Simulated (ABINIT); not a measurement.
# Beyond one shot: CsSnBr3 (Pm-3m), part 2 of 4

Aim: iterate the self-energy on CsSnBr3 (Pm-3m) and follow the gap from cycle to cycle.

ABINIT 10.8.3; PBE and many-body steps on it, plane waves. Known limits of the many-body steps: not at the basis limit; mesh may overstate the screening; screening runs away on this mesh; no spin-orbit coupling; coarse k mesh.

So far. Step 4 (G0W0): The gap on the mesh goes from 0.50 eV to 1.70 eV, a correction of +1.20 eV. Step 5 (Self-consistent COHSEX, cycle 1): Against G0W0 in ABINIT (2×2×2 mesh, 191 bands, screening to 108.8 eV, Godby-Needs plasmon pole), the gap moves by +0.318 eV.

**6. Screening, 2×2×2 mesh, 191 bands, screening to 108.8 eV**

This step: RPA screening on PBE, plane waves, norm-conserving pseudopotentials.

Contents of run.abi:

```
acell 3*1.0 Angstrom
rprim 
  5.839005610000 0.000000000000 0.000000000000
  0.000000000000 5.839005610000 0.000000000000
  0.000000000000 0.000000000000 5.839005610000
ntypat 3
znucl 55 50 35
natom 5
typat 1 2 3 3 3
xred 
  0.000000000000 0.000000000000 0.000000000000
  0.500000000000 0.500000000000 0.500000000000
  0.500000000000 0.000000000000 0.500000000000
  0.500000000000 0.500000000000 0.000000000000
  0.000000000000 0.500000000000 0.500000000000
pp_dirpath "pseudos"
pseudos "Cs.upf, Sn.upf, Br.upf"
ecut 38
ngkpt 2 2 2
nshiftk 1
shiftk 0 0 0
kptopt 1
chksymbreak 0
istwfk *1
occopt 1
irdwfk 1
optdriver 3
nband 191
ecuteps 4
inclvkb 2
awtr 1
symchi 1
gwcalctyp 27
nfreqre 1
nfreqim 0
mbpt_sciss 1.862 eV
nqptdm 1
qptdm 
  0 0 0
indata_prefix "in"
outdata_prefix "out"
tmpdata_prefix "tmp"
```

Run with:

```bash
$ OMP_NUM_THREADS=1 mpirun -n 8 abinit run.abi > log
```

Output:

```text
.Version 10.8.3 of ABINIT. v10.8.2 released Aug 2026.

 Symmetries : space group Pm -3 m (#221); Bravais cP (primitive cubic)
[... echo of the input left out ...]
== DATASET  1 ==================================================================
-   mpi_nproc: 8, omp_nthreads: 1 (-1 if OMP is not activated)

--- !DatasetInfo
iteration_state: {dtset: 1, }
dimensions: {natom: 5, nkpt: 4, mband: 191, nsppol: 1, nspinor: 1, nspden: 1, mpw: 15155, }
cutoff_energies: {ecut:  38.0, pawecutdg:  -1.0, }
electrons: {nelect:   8.20000000E+01, charge:   0.00000000E+00, occopt:   1.00000000E+00, tsmear:   1.00000000E-02, }

 SCREENING: Calculation of the susceptibility and dielectric matrices

 Based on a program developped by R.W. Godby, V. Olevano, G. Onida, and L. Reining.
 Incorporated in ABINIT by V. Olevano, G.-M. Rignanese, and M. Torrent.
.Using double precision arithmetic ; gwpc =  8

[... cell and pseudopotentials left out ...]
--------------------------------------------------------------------------------

 ==== K-mesh for the wavefunctions ====
 Number of points in the irreducible wedge :     4
[... list of points left out ...]
 Together with 48 symmetry operations and time-reversal symmetry
 yields     8 points in the full Brillouin Zone.

 ==== Q-mesh for the screening function ====
 Number of points in the irreducible wedge :     4
[... list of points left out ...]
 Together with 48 symmetry operations and time-reversal symmetry
 yields     8 points in the full Brillouin Zone.

 setmesh: FFT mesh size selected  =    45x   45x   45
          total number of points  =        91125

 vcoul_init : cutoff-mode = AUXILIARY_FUNCTION
 q-points for optical limit:   1
     1)      0.000010    0.000020    0.000030

 Dielectric matrix will be calculated only for some
 selected q points provided by the user through the input variables
 nqptdm and qptdm

- screening: taking advantage of time-reversal symmetry
- Maximum band index for partially occupied states nbvw = 41
- Remaining bands to be divided among processors   nbcw = 150
- Number of bands treated by each node ~18

 rdqps: reading QP wavefunctions of the previous step
        looking for file in_QPS
 file not found, 1st iteration initialized with KS eigenelements

 screening : performing a first self-consistency
 update of the energies in W by a scissor operator
 applying a scissor operator of [eV] :   1.862

 Number of electrons calculated from density =   82.0000; Expected =   82.0000
 average of density, n =  0.061038
 r_s =    1.5756
 omega_plasma =   23.8317 [eV]

 calculating chi0 at frequencies [eV] :
  1    0.000000E+00    0.000000E+00

--------------------------------------------------------------------------------
  q-point number  1        q = ( 0.000000, 0.000000, 0.000000) [r.l.u.]
--------------------------------------------------------------------------------
[... chi0 elements left out ...]
 For q-point:  0.000010 0.000020 0.000030
  dielectric constant =  31.5807
  dielectric constant without local fields =  34.3741

  Average fulfillment of the sum rule on Im[epsilon] for q-point    1 :     48.61  [%]
[... wings left out ...]
== END DATASET(S) ==============================================================
================================================================================

 -outvars: echo values of variables after computation  --------
           etotal      0.0000000000E+00
            nband         191
             nkpt           4
          spgroup         221
 [... the other variables as echoed above ...]

 Calculation completed.
```

It took 75 s on 8 MPI ranks of Intel Xeon Platinum 8488C (Sapphire Rapids), shared host; peak memory 5.2 GiB.

Numbers from this step:

* ε∞ with local fields, on this mesh, along the program's q direction: 31.58
* the same without local fields: 34.37
* plasma frequency: 23.83 eV
* plane waves in the screening matrix: 485

This screening uses the functional's bands under a rigid shift, the mean opening of the cycle before.

**7. Screening, 2×2×2 mesh, 191 bands, screening to 108.8 eV**

This step: RPA screening on PBE from quasiparticle energies and orbitals, plane waves, norm-conserving pseudopotentials.

Changes to run.abi since step 6:

```diff
@@ -35,6 +35,8 @@
 nfreqim 0
-mbpt_sciss 1.862 eV
-nqptdm 1
+irdqps 1
+nqptdm 3
 qptdm 
-  0 0 0
+  0.5000000000 0.0000000000 0.0000000000
+  0.5000000000 0.5000000000 0.0000000000
+  0.5000000000 0.5000000000 0.5000000000
 indata_prefix "in"
```

Contents of mrgscr.stdin:

```
2
merged
q0_SCR
out_SCR
1
```

Run with:

```bash
$ OMP_NUM_THREADS=1 mpirun -n 8 abinit run.abi > log; mrgscr < mrgscr.stdin
```

Output:

```text
.Version 10.8.3 of ABINIT. v10.8.2 released Aug 2026.

 Symmetries : space group Pm -3 m (#221); Bravais cP (primitive cubic)
[... echo of the input left out ...]
== DATASET  1 ==================================================================
-   mpi_nproc: 8, omp_nthreads: 1 (-1 if OMP is not activated)

--- !DatasetInfo
iteration_state: {dtset: 1, }
dimensions: {natom: 5, nkpt: 4, mband: 191, nsppol: 1, nspinor: 1, nspden: 1, mpw: 15155, }
cutoff_energies: {ecut:  38.0, pawecutdg:  -1.0, }
[...]
q-point number  1        q = ( 0.500000, 0.000000, 0.000000) [r.l.u.]
--------------------------------------------------------------------------------
[... chi0 elements left out ...]
  Average fulfillment of the sum rule on Im[epsilon] for q-point    2 :     54.26  [%]

--------------------------------------------------------------------------------
  q-point number  2        q = ( 0.500000, 0.500000, 0.000000) [r.l.u.]
--------------------------------------------------------------------------------
[... chi0 elements left out ...]
  Average fulfillment of the sum rule on Im[epsilon] for q-point    3 :     52.89  [%]

 [... 1 further q-points ...]
```

Wall time 57 s (8 MPI ranks); peak memory 4.2 GiB.

Numbers from this step:

| Quantity | Value |
| --- | --- |
| plasma frequency | 23.83 eV |
| plane waves in the screening matrix | 485 |

This screening reads the quasiparticle levels of the cycle before.

**8. Self-consistent COHSEX, cycle 2**

The corrected levels of the last cycle go back in.

This step: self-consistent COHSEX on PBE, plane waves, norm-conserving pseudopotentials.

Changes to run.abi since step 7:

```diff
@@ -26,14 +26,10 @@
 irdwfk 1
-optdriver 3
+optdriver 4
 nband 191
-ecuteps 4
-inclvkb 2
-awtr 1
-symchi 1
 gwcalctyp 27
-nfreqre 1
-nfreqim 0
-irdqps 1
-nqptdm 3
-qptdm 
+ecutsigx 38
+symsigma 0
+nkptgw 4
+kptgw 
+  0.0000000000 0.0000000000 0.0000000000
   0.5000000000 0.0000000000 0.0000000000
@@ -41,2 +37,11 @@
   0.5000000000 0.5000000000 0.5000000000
+bdgw 
+  29 71
+  29 71
+  29 71
+  29 71
+ecuteps 4
+irdscr 1
+irdqps 1
+rhoqpmix 0.3
 indata_prefix "in"
```

Run with:

```bash
$ OMP_NUM_THREADS=1 mpirun -n 8 abinit run.abi > log
```

Output:

```text
.Version 10.8.3 of ABINIT. v10.8.2 released Aug 2026.

 Symmetries : space group Pm -3 m (#221); Bravais cP (primitive cubic)
[... echo of the input left out ...]
== DATASET  1 ==================================================================
-   mpi_nproc: 8, omp_nthreads: 1 (-1 if OMP is not activated)

--- !DatasetInfo
iteration_state: {dtset: 1, }
dimensions: {natom: 5, nkpt: 4, mband: 191, nsppol: 1, nspinor: 1, nspden: 1, mpw: 15155, }
cutoff_energies: {ecut:  38.0, pawecutdg:  -1.0, }
[...]
.  kptgw no:  2; Maximum DeltaE = (   0.432  -0.000) for band index: 43
.  kptgw no:  3; Maximum DeltaE = (  -0.168  -0.000) for band index: 32
.  kptgw no:  4; Maximum DeltaE = (  -0.122  -0.000) for band index: 39

== END DATASET(S) ==============================================================
================================================================================

 -outvars: echo values of variables after computation  --------
           etotal      0.0000000000E+00
            nband         191
             nkpt           4
          spgroup         221
 [... the other variables as echoed above ...]

 Calculation completed.
```

Wall time 2.1 min (8 MPI ranks); peak memory 9.5 GiB; 17 min of CPU time.

This step gave:

| Quantity | Value |
| --- | --- |
| quasiparticle gap on the mesh | 2.543 eV |
| gap of the density functional on the mesh | 0.5029 eV |
| k of the valence top | 0.5, 0.5, 0.5 |
| k of the conduction bottom | 0.5, 0.5, 0.5 |
| least direct quasiparticle gap on the computed points | 2.543 eV |

Against the cycle before, the gap moves by +0.522 eV.

**9. Screening, 2×2×2 mesh, 191 bands, screening to 108.8 eV**

This step: RPA screening on PBE, plane waves, norm-conserving pseudopotentials.

Changes to run.abi since step 8:

```diff
@@ -26,22 +26,15 @@
 irdwfk 1
-optdriver 4
+optdriver 3
 nband 191
+ecuteps 4
+inclvkb 2
+awtr 1
+symchi 1
 gwcalctyp 27
-ecutsigx 38
-symsigma 0
-nkptgw 4
-kptgw 
-  0.0000000000 0.0000000000 0.0000000000
-  0.5000000000 0.0000000000 0.0000000000
-  0.5000000000 0.5000000000 0.0000000000
-  0.5000000000 0.5000000000 0.5000000000
-bdgw 
-  29 71
-  29 71
-  29 71
-  29 71
-ecuteps 4
-irdscr 1
-irdqps 1
-rhoqpmix 0.3
+nfreqre 1
+nfreqim 0
+mbpt_sciss 2.400 eV
+nqptdm 1
+qptdm 
+  0 0 0
 indata_prefix "in"
```

Output:

```text
.Version 10.8.3 of ABINIT. v10.8.2 released Aug 2026.

 Symmetries : space group Pm -3 m (#221); Bravais cP (primitive cubic)
[... echo of the input left out ...]
== DATASET  1 ==================================================================
-   mpi_nproc: 8, omp_nthreads: 1 (-1 if OMP is not activated)

--- !DatasetInfo
iteration_state: {dtset: 1, }
dimensions: {natom: 5, nkpt: 4, mband: 191, nsppol: 1, nspinor: 1, nspden: 1, mpw: 15155, }
cutoff_energies: {ecut:  38.0, pawecutdg:  -1.0, }
[...]
[... chi0 elements left out ...]
 For q-point:  0.000010 0.000020 0.000030
  dielectric constant =  26.6795
  dielectric constant without local fields =  28.7757

  Average fulfillment of the sum rule on Im[epsilon] for q-point    1 :     49.61  [%]
[... wings left out ...]
== END DATASET(S) ==============================================================
================================================================================

 -outvars: echo values of variables after computation  --------
           etotal      0.0000000000E+00
            nband         191
             nkpt           4
          spgroup         221
 [... the other variables as echoed above ...]

 Calculation completed.
```

The job ended after 56 s (8 MPI ranks; peak memory 5.2 GiB; 7.4 min of CPU time).

Numbers from this step:

```yaml
eps_infinity_with_local_fields_on_this_mesh_along_the_program_s_q_direction: 26.68
the_same_without_local_fields: 28.78
plasma_frequency: 23.83 eV
plane_waves_in_the_screening_matrix: 485
```

This screening uses the functional's bands under a rigid shift, the mean opening of the cycle before.

**10. Screening, 2×2×2 mesh, 191 bands, screening to 108.8 eV**

This step: RPA screening on PBE from quasiparticle energies and orbitals, plane waves, norm-conserving pseudopotentials.

Changes to run.abi since step 9:

```diff
@@ -35,6 +35,8 @@
 nfreqim 0
-mbpt_sciss 2.400 eV
-nqptdm 1
+irdqps 1
+nqptdm 3
 qptdm 
-  0 0 0
+  0.5000000000 0.0000000000 0.0000000000
+  0.5000000000 0.5000000000 0.0000000000
+  0.5000000000 0.5000000000 0.5000000000
 indata_prefix "in"
```

mrgscr.stdin is that of step 7.

Run with:

```bash
$ OMP_NUM_THREADS=1 mpirun -n 8 abinit run.abi > log; mrgscr < mrgscr.stdin
```

Output:

```text
.Version 10.8.3 of ABINIT. v10.8.2 released Aug 2026.

 Symmetries : space group Pm -3 m (#221); Bravais cP (primitive cubic)
[... echo of the input left out ...]
== DATASET  1 ==================================================================
-   mpi_nproc: 8, omp_nthreads: 1 (-1 if OMP is not activated)

--- !DatasetInfo
iteration_state: {dtset: 1, }
dimensions: {natom: 5, nkpt: 4, mband: 191, nsppol: 1, nspinor: 1, nspden: 1, mpw: 15155, }
cutoff_energies: {ecut:  38.0, pawecutdg:  -1.0, }
[...]
q-point number  1        q = ( 0.500000, 0.000000, 0.000000) [r.l.u.]
--------------------------------------------------------------------------------
[... chi0 elements left out ...]
  Average fulfillment of the sum rule on Im[epsilon] for q-point    2 :     54.92  [%]

--------------------------------------------------------------------------------
  q-point number  2        q = ( 0.500000, 0.500000, 0.000000) [r.l.u.]
--------------------------------------------------------------------------------
[... chi0 elements left out ...]
  Average fulfillment of the sum rule on Im[epsilon] for q-point    3 :     53.47  [%]

 [... 1 further q-points ...]
```

Run time: 27 s. Hardware: 8 MPI ranks; peak memory 4.2 GiB; 3.6 min of CPU time.

This step gave:

```
plasma frequency                    : 23.83 eV
plane waves in the screening matrix : 485
```

This screening reads the quasiparticle levels of the cycle before.

**11. Self-consistent COHSEX, cycle 3**

This step: self-consistent COHSEX on PBE, plane waves, norm-conserving pseudopotentials.

Changes to run.abi since step 10:

```diff
@@ -26,14 +26,10 @@
 irdwfk 1
-optdriver 3
+optdriver 4
 nband 191
-ecuteps 4
-inclvkb 2
-awtr 1
-symchi 1
 gwcalctyp 27
-nfreqre 1
-nfreqim 0
-irdqps 1
-nqptdm 3
-qptdm 
+ecutsigx 38
+symsigma 0
+nkptgw 4
+kptgw 
+  0.0000000000 0.0000000000 0.0000000000
   0.5000000000 0.0000000000 0.0000000000
@@ -41,2 +37,11 @@
   0.5000000000 0.5000000000 0.5000000000
+bdgw 
+  29 71
+  29 71
+  29 71
+  29 71
+ecuteps 4
+irdscr 1
+irdqps 1
+rhoqpmix 0.3
 indata_prefix "in"
```

Run with:

```bash
$ OMP_NUM_THREADS=1 mpirun -n 8 abinit run.abi > log
```

Output:

```text
.Version 10.8.3 of ABINIT. v10.8.2 released Aug 2026.

 Symmetries : space group Pm -3 m (#221); Bravais cP (primitive cubic)
[... echo of the input left out ...]
== DATASET  1 ==================================================================
-   mpi_nproc: 8, omp_nthreads: 1 (-1 if OMP is not activated)

--- !DatasetInfo
iteration_state: {dtset: 1, }
dimensions: {natom: 5, nkpt: 4, mband: 191, nsppol: 1, nspinor: 1, nspden: 1, mpw: 15155, }
cutoff_energies: {ecut:  38.0, pawecutdg:  -1.0, }
[...]
.  kptgw no:  2; Maximum DeltaE = (  -0.068   0.000) for band index: 31
.  kptgw no:  3; Maximum DeltaE = (  -0.067   0.000) for band index: 30
.  kptgw no:  4; Maximum DeltaE = (   0.089  -0.000) for band index: 39

== END DATASET(S) ==============================================================
================================================================================

 -outvars: echo values of variables after computation  --------
           etotal      0.0000000000E+00
            nband         191
             nkpt           4
          spgroup         221
 [... the other variables as echoed above ...]

 Calculation completed.
```

It took 89 s on 8 MPI ranks; peak memory 9.5 GiB.

Numbers from this step:

```
quasiparticle gap on the mesh                         : 2.591 eV
gap of the density functional on the mesh             : 0.5029 eV
k of the valence top                                  : 0.5, 0.5, 0.5
k of the conduction bottom                            : 0.5, 0.5, 0.5
least direct quasiparticle gap on the computed points : 2.591 eV
```

Against the cycle before, the gap moves by +0.048 eV.

**12. Screening, 2×2×2 mesh, 191 bands, screening to 108.8 eV**

This step: RPA screening on PBE, plane waves, norm-conserving pseudopotentials.

Changes to run.abi since step 11:

```diff
@@ -26,22 +26,15 @@
 irdwfk 1
-optdriver 4
+optdriver 3
 nband 191
+ecuteps 4
+inclvkb 2
+awtr 1
+symchi 1
 gwcalctyp 27
-ecutsigx 38
-symsigma 0
-nkptgw 4
-kptgw 
-  0.0000000000 0.0000000000 0.0000000000
-  0.5000000000 0.0000000000 0.0000000000
-  0.5000000000 0.5000000000 0.0000000000
-  0.5000000000 0.5000000000 0.5000000000
-bdgw 
-  29 71
-  29 71
-  29 71
-  29 71
-ecuteps 4
-irdscr 1
-irdqps 1
-rhoqpmix 0.3
+nfreqre 1
+nfreqim 0
+mbpt_sciss 2.431 eV
+nqptdm 1
+qptdm 
+  0 0 0
 indata_prefix "in"
```

Output:

```text
.Version 10.8.3 of ABINIT. v10.8.2 released Aug 2026.

 Symmetries : space group Pm -3 m (#221); Bravais cP (primitive cubic)
[... echo of the input left out ...]
== DATASET  1 ==================================================================
-   mpi_nproc: 8, omp_nthreads: 1 (-1 if OMP is not activated)

--- !DatasetInfo
iteration_state: {dtset: 1, }
dimensions: {natom: 5, nkpt: 4, mband: 191, nsppol: 1, nspinor: 1, nspden: 1, mpw: 15155, }
cutoff_energies: {ecut:  38.0, pawecutdg:  -1.0, }
[...]
[... chi0 elements left out ...]
 For q-point:  0.000010 0.000020 0.000030
  dielectric constant =  26.4471
  dielectric constant without local fields =  28.5126

  Average fulfillment of the sum rule on Im[epsilon] for q-point    1 :     49.67  [%]
[... wings left out ...]
== END DATASET(S) ==============================================================
================================================================================

 -outvars: echo values of variables after computation  --------
           etotal      0.0000000000E+00
            nband         191
             nkpt           4
          spgroup         221
 [... the other variables as echoed above ...]

 Calculation completed.
```

The job ended after 59 s (8 MPI ranks; peak memory 5.2 GiB).

This step gave:

```yaml
eps_infinity_with_local_fields_on_this_mesh_along_the_program_s_q_direction: 26.45
the_same_without_local_fields: 28.51
plasma_frequency: 23.83 eV
plane_waves_in_the_screening_matrix: 485
```

This screening uses the functional's bands under a rigid shift, the mean opening of the cycle before.

**13. Screening, 2×2×2 mesh, 191 bands, screening to 108.8 eV**

This step: RPA screening on PBE from quasiparticle energies and orbitals, plane waves, norm-conserving pseudopotentials.

Changes to run.abi since step 12:

```diff
@@ -35,6 +35,8 @@
 nfreqim 0
-mbpt_sciss 2.431 eV
-nqptdm 1
+irdqps 1
+nqptdm 3
 qptdm 
-  0 0 0
+  0.5000000000 0.0000000000 0.0000000000
+  0.5000000000 0.5000000000 0.0000000000
+  0.5000000000 0.5000000000 0.5000000000
 indata_prefix "in"
```

mrgscr.stdin is that of step 10.

Run with:

```bash
$ OMP_NUM_THREADS=1 mpirun -n 8 abinit run.abi > log; mrgscr < mrgscr.stdin
```

Output:

```text
.Version 10.8.3 of ABINIT. v10.8.2 released Aug 2026.

 Symmetries : space group Pm -3 m (#221); Bravais cP (primitive cubic)
[... echo of the input left out ...]
== DATASET  1 ==================================================================
-   mpi_nproc: 8, omp_nthreads: 1 (-1 if OMP is not activated)

--- !DatasetInfo
iteration_state: {dtset: 1, }
dimensions: {natom: 5, nkpt: 4, mband: 191, nsppol: 1, nspinor: 1, nspden: 1, mpw: 15155, }
cutoff_energies: {ecut:  38.0, pawecutdg:  -1.0, }
[...]
q-point number  1        q = ( 0.500000, 0.000000, 0.000000) [r.l.u.]
--------------------------------------------------------------------------------
[... chi0 elements left out ...]
  Average fulfillment of the sum rule on Im[epsilon] for q-point    2 :     55.05  [%]

--------------------------------------------------------------------------------
  q-point number  2        q = ( 0.500000, 0.500000, 0.000000) [r.l.u.]
--------------------------------------------------------------------------------
[... chi0 elements left out ...]
  Average fulfillment of the sum rule on Im[epsilon] for q-point    3 :     53.59  [%]

 [... 1 further q-points ...]
```

Wall time 31 s (8 MPI ranks); peak memory 4.2 GiB.

This step gave:

- plasma frequency: 23.83 eV
- plane waves in the screening matrix: 485

This screening reads the quasiparticle levels of the cycle before.

(Part 2 of 4 ends here.)

[Paths, hosts, dates, memory and timing lines, banners, echoed tables and standing remarks are left out of the program output.]

[Logs are printed without paths, hosts, clocks, repeated set-up lines and the standing remarks that a program may print on its own settings, such as how far it seeks lower states.]

[Runs of the session that timed out or met a known fault of the program may be left out.]

[Hosts, paths, dates, database ids (printed as entryN), source tags and the programs' standing remarks are cut or masked in the printed files.]

[G0W0 gaps are taken among the corrected bands and points alone; a level outside them can change the order at an edge.]

[Where the unnamed code stands beside ABINIT at settings called matched, ABINIT's density can come from a denser mesh and the files from another edition; pairs whose starting gaps differed by over 0.03 eV were left out, so agreement reads better than it is.]
